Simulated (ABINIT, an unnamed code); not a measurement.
# A GW run on Al3BC (P6_3/mmc) in ABINIT, with inputs changed

A base run on Al3BC (P6_3/mmc), then changed inputs.

Method: PBEsol and many-body steps on it, plane waves, in ABINIT 10.8.3.

### 1. The structure

Symmetry: P6_3/mmc, No. 194, hexagonal system. The conventional cell has a = 3.481 Å, b = 3.481 Å, c = 11.468 Å, α = 90.00°, β = 90.00°, γ = 120.00°. Nearest to Al lie 1 C at 2.00 Å and 3 B at 2.19 Å. Nearest to Al lie 3 C at 2.01 Å. Nearest to B lie 6 Al at 2.19 Å. C has 5 Al at 2.00 to 2.01 Å nearest. Farther neighbours are not listed.

The cell and positions are those that the Materials Project relaxed with its own functionals (PBE, PBE+U or r2SCAN), kept fixed.

### 2. Screening, 3×3×1 mesh, 95 bands, screening to 114.3 eV

This step: ABINIT 10.8.3; RPA screening on PBEsol, plane waves, norm-conserving pseudopotentials.

The RPA dielectric matrix is built and inverted for each q.

The input, run.abi:

```
acell 3*1.0 Angstrom
rprim 
  3.481176662135 0.000000000017 0.000000000000
  -1.740588331082 3.014787424462 0.000000000000
  0.000000000000 0.000000000000 11.468372060000
ntypat 3
znucl 13 5 6
natom 10
typat 1 1 1 1 1 1 2 2 3 3
xred 
  0.666666666667 0.333333333333 0.924244960000
  0.333333333333 0.666666666667 0.075755040000
  0.333333333333 0.666666666667 0.424244960000
  0.666666666667 0.333333333333 0.575755040000
  0.000000000000 0.000000000000 0.750000000000
  0.000000000000 0.000000000000 0.250000000000
  0.000000000000 0.000000000000 0.000000000000
  0.000000000000 0.000000000000 0.500000000000
  0.333333333333 0.666666666667 0.250000000000
  0.666666666667 0.333333333333 0.750000000000
pp_dirpath "pseudos"
pseudos "Al.upf, B.upf, C.upf"
ecut 37
ngkpt 3 3 1
nshiftk 1
shiftk 0 0 0
kptopt 1
chksymbreak 0
istwfk *1
occopt 1
irdwfk 1
optdriver 3
nband 95
ecuteps 4.2
inclvkb 2
awtr 1
symchi 1
indata_prefix "in"
outdata_prefix "out"
tmpdata_prefix "tmp"
```

The run is started by

```
> OMP_NUM_THREADS=1 mpirun -n 4 abinit run.abi > log
```

What it wrote:

```text
.Version 10.8.3 of ABINIT. v10.8.2 released Aug 2026.

 Symmetries : space group P6_3/m m c (#194); Bravais hP (primitive hexag.)
[... echo of the input left out ...]
== DATASET  1 ==================================================================
-   mpi_nproc: 4, omp_nthreads: 1 (-1 if OMP is not activated)

--- !DatasetInfo
iteration_state: {dtset: 1, }
dimensions: {natom: 10, nkpt: 3, mband: 95, nsppol: 1, nspinor: 1, nspden: 1, mpw: 8811, }
cutoff_energies: {ecut:  37.0, pawecutdg:  -1.0, }
electrons: {nelect:   3.20000000E+01, charge:   0.00000000E+00, occopt:   1.00000000E+00, tsmear:   1.00000000E-02, }

 SCREENING: Calculation of the susceptibility and dielectric matrices

 Based on a program developped by R.W. Godby, V. Olevano, G. Onida, and L. Reining.
 Incorporated in ABINIT by V. Olevano, G.-M. Rignanese, and M. Torrent.
.Using double precision arithmetic ; gwpc =  8

[... cell and pseudopotentials left out ...]
--------------------------------------------------------------------------------

 ==== K-mesh for the wavefunctions ====
 Number of points in the irreducible wedge :     3
[... list of points left out ...]
 Together with 24 symmetry operations and time-reversal symmetry
 yields     9 points in the full Brillouin Zone.

 ==== Q-mesh for the screening function ====
 Number of points in the irreducible wedge :     3
[... list of points left out ...]
 Together with 24 symmetry operations and time-reversal symmetry
 yields     9 points in the full Brillouin Zone.

 setmesh: FFT mesh size selected  =    24x   24x   80
          total number of points  =        46080

 vcoul_init : cutoff-mode = AUXILIARY_FUNCTION
 q-points for optical limit:   1
     1)      0.000010    0.000020    0.000030

- screening: taking advantage of time-reversal symmetry
- Maximum band index for partially occupied states nbvw = 16
- Remaining bands to be divided among processors   nbcw = 79
- Number of bands treated by each node ~19

 Number of electrons calculated from density =   32.0000; Expected =   32.0000
 average of density, n =  0.039398
 r_s =    1.8231
 omega_plasma =   19.1465 [eV]

 calculating chi0 at frequencies [eV] :
  1    0.000000E+00    0.000000E+00
  2    0.000000E+00    1.914653E+01

--------------------------------------------------------------------------------
  q-point number  1        q = ( 0.000000, 0.000000, 0.000000) [r.l.u.]
--------------------------------------------------------------------------------
[... chi0 elements left out ...]
 For q-point:  0.000010 0.000020 0.000030
  dielectric constant =  17.8936
  dielectric constant without local fields =  19.8022

  Average fulfillment of the sum rule on Im[epsilon] for q-point    1 :     73.79  [%]
[... wings left out ...]
  q-point number  2        q = ( 0.333333, 0.000000, 0.000000) [r.l.u.]
--------------------------------------------------------------------------------
[... chi0 elements left out ...]
  Average fulfillment of the sum rule on Im[epsilon] for q-point    2 :     71.26  [%]

 [... 1 further q-points ...]
```

It took 19 s on 4 MPI ranks of Arm Neoverse V1, shared host; peak memory 1 GiB; 75 s of CPU time.

This step gave:

- ε∞ with local fields, on this mesh, along the program's q direction: 17.89
- the same without local fields: 19.80
- plasma frequency: 19.15 eV
- plane waves in the screening matrix: 301

Local fields lower ε∞ by 10 %. On a Γ-centred mesh this coarse the value itself is usually too large, while a short band sum pulls it down.

### 3. Base

The self-energy is evaluated for the states that the input lists, and the levels follow from it, in one-shot runs by the linearised quasiparticle equation.

This step: G0W0 on PBEsol, plane waves, norm-conserving pseudopotentials.

run.abi: that of step 2 with these lines changed.

```diff
@@ -31,8 +31,17 @@
 irdwfk 1
-optdriver 3
+optdriver 4
 nband 95
+gwcalctyp 0
+ecutsigx 37
+symsigma 1
+nkptgw 2
+kptgw 
+  0.0000000000 0.0000000000 0.0000000000
+  0.3333333333 0.0000000000 0.0000000000
+bdgw 
+  15 18
+  15 18
 ecuteps 4.2
-inclvkb 2
-awtr 1
-symchi 1
+irdscr 1
+ppmodel 1
 indata_prefix "in"
```

What it wrote:

```text
.Version 10.8.3 of ABINIT. v10.8.2 released Aug 2026.

 Symmetries : space group P6_3/m m c (#194); Bravais hP (primitive hexag.)
[... echo of the input left out ...]
== DATASET  1 ==================================================================
-   mpi_nproc: 4, omp_nthreads: 1 (-1 if OMP is not activated)

--- !DatasetInfo
iteration_state: {dtset: 1, }
dimensions: {natom: 10, nkpt: 3, mband: 95, nsppol: 1, nspinor: 1, nspden: 1, mpw: 8811, }
cutoff_energies: {ecut:  37.0, pawecutdg:  -1.0, }
electrons: {nelect:   3.20000000E+01, charge:   0.00000000E+00, occopt:   1.00000000E+00, tsmear:   1.00000000E-02, }

 SIGMA: Calculation of the GW corrections

 Based on a program developped by R.W. Godby, V. Olevano, G. Onida, and L. Reining.
 Incorporated in ABINIT by V. Olevano, G.-M. Rignanese, and M. Torrent.
.Using double precision arithmetic ; gwpc =  8

[... cell and pseudopotentials left out ...]
--------------------------------------------------------------------------------

 ==== K-mesh for the wavefunctions ====
 Number of points in the irreducible wedge :     3
[... list of points left out ...]
 Together with 24 symmetry operations and time-reversal symmetry
 yields     9 points in the full Brillouin Zone.

 ==== Q-mesh for screening function ====
 Number of points in the irreducible wedge :     3
[... list of points left out ...]
 Together with 24 symmetry operations and time-reversal symmetry
 yields     9 points in the full Brillouin Zone.

 vcoul_init : cutoff-mode = AUXILIARY_FUNCTION
 q-points for optical limit:   1
     1)      0.000010    0.000020    0.000030
 setmesh: FFT mesh size selected  =    32x   32x  120
          total number of points  =       122880

 Number of electrons calculated from density =   32.0000; Expected =   32.0000
 average of density, n =  0.039398
 r_s =    1.8231
 omega_plasma =   19.1465 [eV]

 === KS Band Gaps ===
  >>>> For spin  1
   Minimum direct gap =   1.6099 [eV], located at k-point      :   0.0000  0.0000  0.0000
   Fundamental gap    =   1.0547 [eV], Top of valence bands at :   0.0000  0.0000  0.0000
                                       Bottom of conduction at :   0.3333  0.0000  0.0000
 SIGMA fundamental parameters:
 PLASMON POLE MODEL  1
 number of plane-waves for SigmaX                 8657
 number of plane-waves for SigmaC and W            301
 number of plane-waves for wavefunctions          8657
 number of bands                                    95
 number of independent spin polarizations            1
 number of spinorial components                      1
 number of k-points in IBZ                           3
 number of q-points in IBZ                           3
 number of symmetry operations                      24
 number of k-points in BZ                            9
 number of q-points in BZ                            9
 number of frequencies for dSigma/dE                 9
 frequency step for dSigma/dE [eV]                0.25
 number of omega for Sigma on real axis              0
 max omega for Sigma on real axis  [eV]           0.00
 zcut for avoiding poles [eV]                     0.10

 EPSILON^-1 parameters (SCR file):
 dimension of the eps^-1 matrix on file            301
 dimension of the eps^-1 matrix used               301
 number of plane-waves for wavefunctions          8657
 number of bands                                    95
 number of q-points in IBZ                           3
 number of frequencies                               2
 number of real frequencies                          1
 number of imag frequencies                          1

 matrix elements of self-energy operator (all in [eV])

 Perturbative Calculation

--- !SelfEnergy_ee
iteration_state: {dtset: 1, }
kpoint     : [   0.000,    0.000,    0.000, ]
spin       : 1
KS_gap     :    1.610
QP_gap     :    2.023
Delta_QP_KS:    0.414
data: !SigmaeeData |
     Band     E0 <VxcDFT>   SigX SigC(E0)      Z dSigC/dE  Sig(E)    E-E0       E
       15   7.988 -12.145 -14.221   2.242   0.775  -0.290 -12.016   0.128   8.116
       16   7.988 -12.145 -14.221   2.242   0.775  -0.290 -12.016   0.128   8.116
       17   9.598 -11.093  -6.567  -3.837   0.786  -0.272 -10.551   0.542  10.139
       18  11.460 -10.660  -5.447  -4.450   0.787  -0.271 -10.060   0.600  12.060

--- !SelfEnergy_ee
iteration_state: {dtset: 1, }
kpoint     : [   0.333,    0.000,    0.000, ]
spin       : 1
KS_gap     :    2.266
QP_gap     :    2.701
Delta_QP_KS:    0.434
data: !SigmaeeData |
     Band     E0 <VxcDFT>   SigX SigC(E0)      Z dSigC/dE  Sig(E)    E-E0       E
       15   6.252 -11.848 -13.935   2.202   0.775  -0.290 -11.759   0.089   6.341
       16   6.776 -12.244 -14.848   2.648   0.770  -0.298 -12.210   0.034   6.811
       17   9.042  -9.659  -5.304  -3.766   0.796  -0.256  -9.190   0.469   9.511
       18   9.511  -9.906  -5.623  -3.687   0.794  -0.259  -9.432   0.473   9.985

== END DATASET(S) ==============================================================
================================================================================

 -outvars: echo values of variables after computation  --------
           etotal      0.0000000000E+00
            nband          95
             nkpt           3
          spgroup         194
 [... the other variables as echoed above ...]

 Calculation completed.
```

Elapsed: 9.6 s, on 4 MPI ranks; peak memory 0.75 GiB; 38 s of CPU time.

Numbers from this step:

```
G0W0 gap on the points computed              : 1.395 eV
starting gap on the mesh                     : 1.055 eV
k of the valence top                         : 0, 0, 0
k of the conduction bottom                   : 0.3333, 0, 0
Z at the valence top                         : 0.775
Z at the conduction bottom                   : 0.796
least direct G0W0 gap on the computed points : 2.023 eV
```

The gap on the mesh goes from 1.05 eV to 1.39 eV, a correction of +0.34 eV.

### 4. No symmetry in the self-energy

run.abi: that of step 3 with these lines changed.

```diff
@@ -35,3 +35,3 @@
 ecutsigx 37
-symsigma 1
+symsigma 0
 nkptgw 2
```

What it wrote:

```text
.Version 10.8.3 of ABINIT. v10.8.2 released Aug 2026.

 Symmetries : space group P6_3/m m c (#194); Bravais hP (primitive hexag.)
[... echo of the input left out ...]
== DATASET  1 ==================================================================
-   mpi_nproc: 4, omp_nthreads: 1 (-1 if OMP is not activated)

--- !DatasetInfo
iteration_state: {dtset: 1, }
dimensions: {natom: 10, nkpt: 3, mband: 95, nsppol: 1, nspinor: 1, nspden: 1, mpw: 8811, }
cutoff_energies: {ecut:  37.0, pawecutdg:  -1.0, }
electrons: {nelect:   3.20000000E+01, charge:   0.00000000E+00, occopt:   1.00000000E+00, tsmear:   1.00000000E-02, }

 SIGMA: Calculation of the GW corrections

 Based on a program developped by R.W. Godby, V. Olevano, G. Onida, and L. Reining.
 Incorporated in ABINIT by V. Olevano, G.-M. Rignanese, and M. Torrent.
.Using double precision arithmetic ; gwpc =  8

[... cell and pseudopotentials left out ...]
--------------------------------------------------------------------------------

 ==== K-mesh for the wavefunctions ====
 Number of points in the irreducible wedge :     3
[... list of points left out ...]
 Together with 24 symmetry operations and time-reversal symmetry
 yields     9 points in the full Brillouin Zone.

 ==== Q-mesh for screening function ====
 Number of points in the irreducible wedge :     3
[... list of points left out ...]
 Together with 24 symmetry operations and time-reversal symmetry
 yields     9 points in the full Brillouin Zone.

 vcoul_init : cutoff-mode = AUXILIARY_FUNCTION
 q-points for optical limit:   1
     1)      0.000010    0.000020    0.000030
 setmesh: FFT mesh size selected  =    32x   32x  120
          total number of points  =       122880

 Number of electrons calculated from density =   32.0000; Expected =   32.0000
[...]
number of omega for Sigma on real axis              0
 max omega for Sigma on real axis  [eV]           0.00
 zcut for avoiding poles [eV]                     0.10

 EPSILON^-1 parameters (SCR file):
 dimension of the eps^-1 matrix on file            301
 dimension of the eps^-1 matrix used               301
 number of plane-waves for wavefunctions          8657
 number of bands                                    95
 number of q-points in IBZ                           3
 number of frequencies                               2
 number of real frequencies                          1
 number of imag frequencies                          1

 matrix elements of self-energy operator (all in [eV])

 Perturbative Calculation

--- !SelfEnergy_ee
iteration_state: {dtset: 1, }
kpoint     : [   0.000,    0.000,    0.000, ]
spin       : 1
KS_gap     :    1.610
QP_gap     :    2.023
Delta_QP_KS:    0.414
data: !SigmaeeData |
     Band     E0 <VxcDFT>   SigX SigC(E0)      Z dSigC/dE  Sig(E)    E-E0       E
       15   7.988 -12.145 -14.221   2.242   0.775  -0.290 -12.016   0.128   8.116
       16   7.988 -12.145 -14.221   2.242   0.775  -0.291 -12.016   0.128   8.116
       17   9.598 -11.093  -6.567  -3.837   0.786  -0.272 -10.551   0.542  10.139
[...]
--- !SelfEnergy_ee
iteration_state: {dtset: 1, }
kpoint     : [   0.333,    0.000,    0.000, ]
spin       : 1
KS_gap     :    2.266
QP_gap     :    2.700
Delta_QP_KS:    0.434
data: !SigmaeeData |
     Band     E0 <VxcDFT>   SigX SigC(E0)      Z dSigC/dE  Sig(E)    E-E0       E
[...]
17   9.042  -9.659  -5.304  -3.766   0.796  -0.256  -9.190   0.469   9.511
       18   9.511  -9.906  -5.623  -3.687   0.794  -0.259  -9.432   0.473   9.985

== END DATASET(S) ==============================================================
================================================================================

 -outvars: echo values of variables after computation  --------
           etotal      0.0000000000E+00
            nband          95
             nkpt           3
          spgroup         194
 [... the other variables as echoed above ...]

 Calculation completed.
```

Elapsed: 14 s, on 4 MPI ranks; peak memory 0.75 GiB.

This step gave:

```
G0W0 gap on the points computed              : 1.395 eV
starting gap on the mesh                     : 1.055 eV
k of the valence top                         : 0, 0, 0
k of the conduction bottom                   : 0.3333, 0, 0
Z at the valence top                         : 0.775
Z at the conduction bottom                   : 0.796
least direct G0W0 gap on the computed points : 2.023 eV
```

Against G0W0 in ABINIT (3×3×1 mesh, 95 bands, screening to 114.3 eV, Godby-Needs plasmon pole), the gap moves by +0.000 eV.

### 5. Side by side

Times are wall times on 4 MPI ranks of Arm Neoverse V1, shared host, good to a factor of about two. A run's time includes the screening step that it read.

```tsv
run	mesh	bands	screening cutoff (eV)	DFT gap (eV)	gap on the mesh (eV)	direct (eV)	ε∞ used	time
base	3×3×1	95	114.3	1.055	1.395	2.023	17.89	28 s
no symmetry in the self-energy	3×3×1	95	114.3	1.055	1.395	2.023	17.89	33 s
```

### 6. Summary of results

* base: 1.395 eV
* no symmetry in the self-energy: 1.395 eV
* known limits: not at the basis limit; coarse k mesh

No symmetry in the self-energy: no change against base (keys changed: symsigma). Bands and cutoff are finite, so the gap is not at the basis limit. The miss can reach some tenths of an eV and take either sign; the mesh is an error of its own. In the G0W0 runs levels were corrected at 2 k points alone, so a gap called «on the mesh» is the least over those, and an edge elsewhere would be missed. A denser mesh or path gives a starting gap of 0.37 eV: the GW mesh misses a band edge, so its gaps are not the fundamental one. The 3×3×1 mesh is coarse for this cell, which bears on the long-range parts of exchange and screening.

[Paths, hosts, dates, memory and timing lines, banners, echoed tables and standing remarks are left out of the program output.]

[Logs are printed without paths, hosts, clocks, repeated set-up lines and the standing remarks that a program may print on its own settings, such as how far it seeks lower states.]

[Runs of the session that timed out or met a known fault of the program may be left out.]

[Hosts, paths, dates, database ids (printed as entryN), source tags and the programs' standing remarks are cut or masked in the printed files.]

[G0W0 gaps are taken among the corrected bands and points alone; a level outside them can change the order at an edge.]

[Where the unnamed code stands beside ABINIT at settings called matched, ABINIT's density can come from a denser mesh and the files from another edition; pairs whose starting gaps differed by over 0.03 eV were left out, so agreement reads better than it is.]
